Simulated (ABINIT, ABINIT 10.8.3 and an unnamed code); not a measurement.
**Do two plane-wave codes agree on MgO (P6_3/mmc)?**

Wanted: a cross-check of GW on MgO (P6_3/mmc) between programs and kinds of potentials.

Method: LDA and many-body steps on it, plane waves, in ABINIT 10.8.3 and the unnamed code.

Report form: the programs' logs are mostly left out.

### Step 1. Starting point

Symmetry: P6_3/mmc, No. 194, hexagonal system. The conventional cell has a = 3.486 Å, b = 3.486 Å, c = 4.178 Å, α = 90.00°, β = 90.00°, γ = 120.00°. Nearest to Mg lie 5 O at 2.01 to 2.09 Å. Nearest to O lie 5 Mg at 2.01 to 2.09 Å. Farther neighbours and most contacts between anions are not listed.

The cell and positions are those that the Materials Project relaxed with its own functionals (PBE, PBE+U or r2SCAN), kept fixed. This is not the form that MgO usually takes at ambient conditions.

### Step 2. Empty states on the mesh, 3×3×4 mesh, 95 bands

This step: ABINIT 10.8.3; DFT, LDA, plane waves, norm-conserving pseudopotentials.

The sums over transitions need many empty states on a uniform mesh; this step solves for them.

File run.abi:

```
acell 3*1.0 Angstrom
rprim 
  3.486377862706 0.000000000024 0.000000000000
  -1.743188931373 3.019291796283 0.000000000000
  0.000000000000 0.000000000000 4.178041220000
ntypat 2
znucl 12 8
natom 4
typat 1 1 2 2
xred 
  0.666666666667 0.333333333333 0.750000000000
  0.333333333333 0.666666666667 0.250000000000
  0.666666666667 0.333333333333 0.250000000000
  0.333333333333 0.666666666667 0.750000000000
pp_dirpath "pseudos"
pseudos "Mg.upf, O.upf"
ecut 38
ngkpt 3 3 4
nshiftk 1
shiftk 0 0 0
kptopt 1
chksymbreak 0
irdden 1
istwfk *1
nband 95
prtvol 0
optdriver 6
gwr_task "HDIAGO"
paral_kgb 0
occopt 1
indata_prefix "in"
outdata_prefix "out"
tmpdata_prefix "tmp"
```

Command:

```
$ OMP_NUM_THREADS=1 mpirun -n 4 abinit run.abi > log
```

Numbers from this step:

- gap: 3.366 eV
- k of the valence top: 0, 0, 0
- k of the conduction bottom: 0, 0, 0
- least direct gap: 3.366 eV
- k points computed: 9
- lowest point of the top converged band, above the valence top: 69.3419 eV

On this mesh the gap is 3.366 eV.

The density comes from a self-consistent run that is not shown.

### Step 3. Screening, 3×3×4 mesh, 45 bands, screening to 114.3 eV

The RPA dielectric matrix is built and inverted for each q.

This step: RPA screening on LDA, plane waves, norm-conserving pseudopotentials.

Edit run.abi of step 2 so:

```diff
@@ -22,10 +22,11 @@
 chksymbreak 0
-irdden 1
 istwfk *1
-nband 95
-prtvol 0
-optdriver 6
-gwr_task "HDIAGO"
-paral_kgb 0
 occopt 1
+irdwfk 1
+optdriver 3
+nband 45
+ecuteps 4.2
+inclvkb 2
+awtr 1
+symchi 1
 indata_prefix "in"
```

This step gave:

- ε∞ with local fields, on this mesh, along the program's q direction: 2.981
- the same without local fields: 3.188
- plasma frequency: 31.67 eV
- plane waves in the screening matrix: 109

Local fields lower ε∞ by 6 %. On a Γ-centred mesh this coarse the value itself is usually too large, while a short band sum pulls it down.

### Step 4. ABINIT, norm-conserving, Godby-Needs plasmon pole

The self-energy is evaluated for the states that the input lists, and the levels follow from it, in one-shot runs by the linearised quasiparticle equation.

This step: G0W0 on LDA, plane waves, norm-conserving pseudopotentials.

Edit run.abi of step 3 so:

```diff
@@ -25,8 +25,15 @@
 irdwfk 1
-optdriver 3
+optdriver 4
 nband 45
+gwcalctyp 0
+ecutsigx 38
+symsigma 1
+nkptgw 1
+kptgw 
+  0.0000000000 0.0000000000 0.0000000000
+bdgw 
+  14 18
 ecuteps 4.2
-inclvkb 2
-awtr 1
-symchi 1
+irdscr 1
+ppmodel 1
 indata_prefix "in"
```

This step gave:

| Property | Result |
| --- | --- |
| G0W0 gap on the points computed | 5.529 eV |
| starting gap on the mesh | 3.366 eV |
| k of the valence top | 0, 0, 0 |
| k of the conduction bottom | 0, 0, 0 |
| Z at the valence top | 0.804 |
| Z at the conduction bottom | 0.859 |
| least direct G0W0 gap on the computed points | 5.529 eV |

The gap on the mesh goes from 3.37 eV to 5.53 eV, a correction of +2.16 eV.

### Step 5. Screening, 3×3×4 mesh, 45 bands, screening to 114.3 eV

This step: RPA screening on LDA, plane waves, norm-conserving pseudopotentials.

Edit run.abi of step 4 so:

```diff
@@ -25,15 +25,14 @@
 irdwfk 1
-optdriver 4
+optdriver 3
 nband 45
-gwcalctyp 0
-ecutsigx 38
-symsigma 1
-nkptgw 1
-kptgw 
-  0.0000000000 0.0000000000 0.0000000000
-bdgw 
-  14 18
 ecuteps 4.2
-irdscr 1
-ppmodel 1
+inclvkb 2
+awtr 1
+symchi 1
+gwcalctyp 2
+nfreqre 16
+freqremax 40 eV
+nfreqim 8
+spmeth 1
+nomegasf 120
 indata_prefix "in"
```

This step gave:

```
ε∞ with local fields, on this mesh, along the program's q direction : 2.995
the same without local fields                                       : 3.202
plasma frequency                                                    : 31.67 eV
plane waves in the screening matrix                                 : 109
```

### Step 6. ABINIT, norm-conserving, contour deformation

This step: G0W0 on LDA, plane waves, norm-conserving pseudopotentials.

Edit run.abi of step 5 so:

```diff
@@ -25,14 +25,14 @@
 irdwfk 1
-optdriver 3
+optdriver 4
 nband 45
+gwcalctyp 2
+ecutsigx 38
+symsigma 1
+nkptgw 1
+kptgw 
+  0.0000000000 0.0000000000 0.0000000000
+bdgw 
+  14 18
 ecuteps 4.2
-inclvkb 2
-awtr 1
-symchi 1
-gwcalctyp 2
-nfreqre 16
-freqremax 40 eV
-nfreqim 8
-spmeth 1
-nomegasf 120
+irdscr 1
 indata_prefix "in"
```

Numbers from this step:

```
G0W0 gap on the points computed              : 5.515 eV
starting gap on the mesh                     : 3.366 eV
k of the valence top                         : 0, 0, 0
k of the conduction bottom                   : 0, 0, 0
Z at the valence top                         : 0.776
Z at the conduction bottom                   : 0.838
least direct G0W0 gap on the computed points : 5.515 eV
```

Against G0W0 in ABINIT (3×3×4 mesh, 45 bands, screening to 114.3 eV, Godby-Needs plasmon pole), the gap moves by −0.014 eV.

### Step 7. The unnamed code, norm-conserving, Godby-Needs plasmon pole

This step: unnamed code; G0W0 on LDA, plane waves, norm-conserving pseudopotentials.

Now the one-shot GW correction: screening in the RPA, then the self-energy of the levels asked for.

File input.yaml:

```yaml
crystal:
  lattice:
    - [3.4863778627, 0.0, 0.0]
    - [-1.7431889314, 3.0192917963, 0.0]
    - [0.0, 0.0, 4.17804122]
  atoms:
    - { symbol: Mg, position: [0.6666666667, 0.3333333333, 0.75] }
    - { symbol: Mg, position: [0.3333333333, 0.6666666667, 0.25] }
    - { symbol: O, position: [0.6666666667, 0.3333333333, 0.25] }
    - { symbol: O, position: [0.3333333333, 0.6666666667, 0.75] }
kpoints:
  mp_grid: { grid: [3, 3, 4] }
hamiltonian:
  xc: lda
  pseudopotentials: { kind: nc, accuracy: standard }
scf:
  occupations: { method: fixed }
gw:
  n_empty_bands: 29
  ecut_chi: 114.29
  qp_bands: [v2, c2]
  qp_kpoints: [[0.0, 0.0, 0.0]]
  screening: { model: godby_needs }
  pair_densities: pseudo
  plasmon_pole_fit_frequency: 31.6742
basis:
  ecutwfc: 1034.03
```

Command:

```
$ dft run input.yaml --threads 4 --pin off --max-ram 5529MiB --backend cpu --events-out ev --progress --plain --runs-dir out
```

Wall time 2.7 s (4 threads); peak memory 0.31 GiB.

This step gave:

```yaml
g0w0_gap_on_the_points_computed: 5.572 eV
starting_gap_on_the_mesh: 3.363 eV
z_at_the_valence_top: 0.7989
z_at_the_conduction_bottom: 0.8544
k_of_the_valence_top: 0, 0, 0
k_of_the_conduction_bottom: 0, 0, 0
gap_by_the_linearised_equation: 5.585 eV
```

Against G0W0 in ABINIT (3×3×4 mesh, 45 bands, screening to 114.3 eV, Godby-Needs plasmon pole), the gap moves by +0.043 eV.

### Step 8. The unnamed code, PAW, contour deformation

This step: G0W0 on LDA, plane waves, PAW.

Edit input.yaml of step 7 so:

```diff
@@ -14,3 +14,2 @@
   xc: lda
-  pseudopotentials: { kind: nc, accuracy: standard }
 scf:
@@ -22,6 +21,2 @@
   qp_kpoints: [[0.0, 0.0, 0.0]]
-  screening: { model: godby_needs }
-  pair_densities: pseudo
-  plasmon_pole_fit_frequency: 31.6742
-basis:
-  ecutwfc: 1034.03
+  screening: { model: contour_deformation }
```

It took 1.4 s on 4 threads; peak memory 0.26 GiB.

Numbers from this step:

* G0W0 gap on the points computed: 5.359 eV
* starting gap on the mesh: 3.334 eV
* Z at the valence top: 0.7749
* Z at the conduction bottom: 0.8383
* k of the valence top: 0, 0, 0
* k of the conduction bottom: 0, 0, 0
* gap by the linearised equation: 5.384 eV

Against G0W0 in ABINIT (3×3×4 mesh, 45 bands, screening to 114.3 eV, contour deformation), the gap moves by −0.156 eV.

### Step 9. The unnamed code, norm-conserving, contour deformation

This step: G0W0 on LDA, plane waves, norm-conserving pseudopotentials.

Edit input.yaml of step 8 so:

```diff
@@ -14,2 +14,3 @@
   xc: lda
+  pseudopotentials: { kind: nc, accuracy: standard }
 scf:
@@ -22 +23,4 @@
   screening: { model: contour_deformation }
+  pair_densities: pseudo
+basis:
+  ecutwfc: 1034.03
```

Elapsed: 2.3 s, on 4 threads; peak memory 0.31 GiB; 7.9 s of CPU time.

Numbers from this step:

```
G0W0 gap on the points computed : 5.556 eV
starting gap on the mesh        : 3.363 eV
k of the valence top            : 0, 0, 0
k of the conduction bottom      : 0, 0, 0
gap by the linearised equation  : 5.583 eV
```

Against G0W0 in ABINIT (3×3×4 mesh, 45 bands, screening to 114.3 eV, contour deformation), the gap moves by +0.041 eV.

### Step 10. The runs together

Times are wall times on the hardware named with each run, good to a factor of about two.

```
                                              run   mesh  bands  screening cutoff (eV)  DFT gap (eV)  gap on the mesh (eV)  direct (eV)  ε∞ used   time
ABINIT, norm-conserving, Godby-Needs plasmon pole  3×3×4     45                  114.3         3.366                 5.529        5.529     2.98      -
     ABINIT, norm-conserving, contour deformation  3×3×4     45                  114.3         3.366                 5.515        5.515     2.99      -
unnamed code, norm-conserving, Godby-Needs plasmon pole  3×3×4     45                 114.29         3.363                 5.572            -     3.02  2.7 s
                unnamed, PAW, contour deformation  3×3×4     45                 114.29         3.334                 5.359            -     3.04  1.4 s
    unnamed, norm-conserving, contour deformation  3×3×4     45                 114.29         3.363                 5.556            -     3.02  2.3 s
```

### Step 11. Results

```yaml
abinit_norm_conserving_godby_needs_plasmon_pole: 5.529 eV
abinit_norm_conserving_contour_deformation: 5.515 eV
dft_norm_conserving_godby_needs_plasmon_pole: 5.572 eV
dft_paw_contour_deformation: 5.359 eV
dft_norm_conserving_contour_deformation: 5.556 eV
known_limits: not at the basis limit; coarse k mesh
```

What this shows: unnamed code, norm-conserving, Godby-Needs plasmon pole lies +0.043 eV from ABINIT, norm-conserving, Godby-Needs plasmon pole; the starts differ by −0.004 eV and the shifts by +0.047 eV. The unnamed code solves the quasiparticle equation for its root while ABINIT linearises it; linearised, the unnamed code gives 5.585 eV, +0.056 eV from ABINIT. The unnamed code, PAW, contour deformation lies −0.156 eV from ABINIT, norm-conserving, contour deformation; the starts differ by −0.033 eV and the shifts by −0.123 eV. The unnamed code solves the quasiparticle equation for its root while ABINIT linearises it; linearised, the unnamed code gives 5.384 eV, −0.131 eV from ABINIT. The unnamed code, norm-conserving, contour deformation lies +0.041 eV from ABINIT, norm-conserving, contour deformation; the starts differ by −0.004 eV and the shifts by +0.044 eV. The unnamed code solves the quasiparticle equation for its root while ABINIT linearises it; linearised, the unnamed code gives 5.583 eV, +0.068 eV from ABINIT. Rows with PAW differ in potentials and in the treatment of core-valence exchange; only pairs with norm-conserving files and the same frequency model test the programs themselves. The unnamed code builds its density on the GW mesh itself and its time holds the whole chain; ABINIT read a density from a denser mesh. Bands and cutoff are finite, so the gap is not at the basis limit. The miss can reach some tenths of an eV and take either sign; the mesh is an error of its own. In the G0W0 runs levels were corrected at 1 k point alone, so a gap called «on the mesh» is the least over those, and an edge elsewhere would be missed. The 3×3×4 mesh is coarse for this cell (its supercell is 10 Å along the shortest edge). The RPA ε∞ on it, from the LDA start, is 3.02 and 3.03; such meshes misread the long-range screening, most where the gap is narrow.

[Paths, hosts, dates, memory and timing lines, banners, echoed tables and standing remarks are left out of the program output.]

[Logs are printed without paths, hosts, clocks, repeated set-up lines and the standing remarks that a program may print on its own settings, such as how far it seeks lower states.]

[Runs of the session that timed out or met a known fault of the program may be left out.]

[Hosts, paths, dates, database ids (printed as entryN), source tags and the programs' standing remarks are cut or masked in the printed files.]

[G0W0 gaps are taken among the corrected bands and points alone; a level outside them can change the order at an edge.]

[Where the unnamed code stands beside ABINIT at settings called matched, ABINIT's density can come from a denser mesh and the files from another edition; pairs whose starting gaps differed by over 0.03 eV were left out, so agreement reads better than it is.]
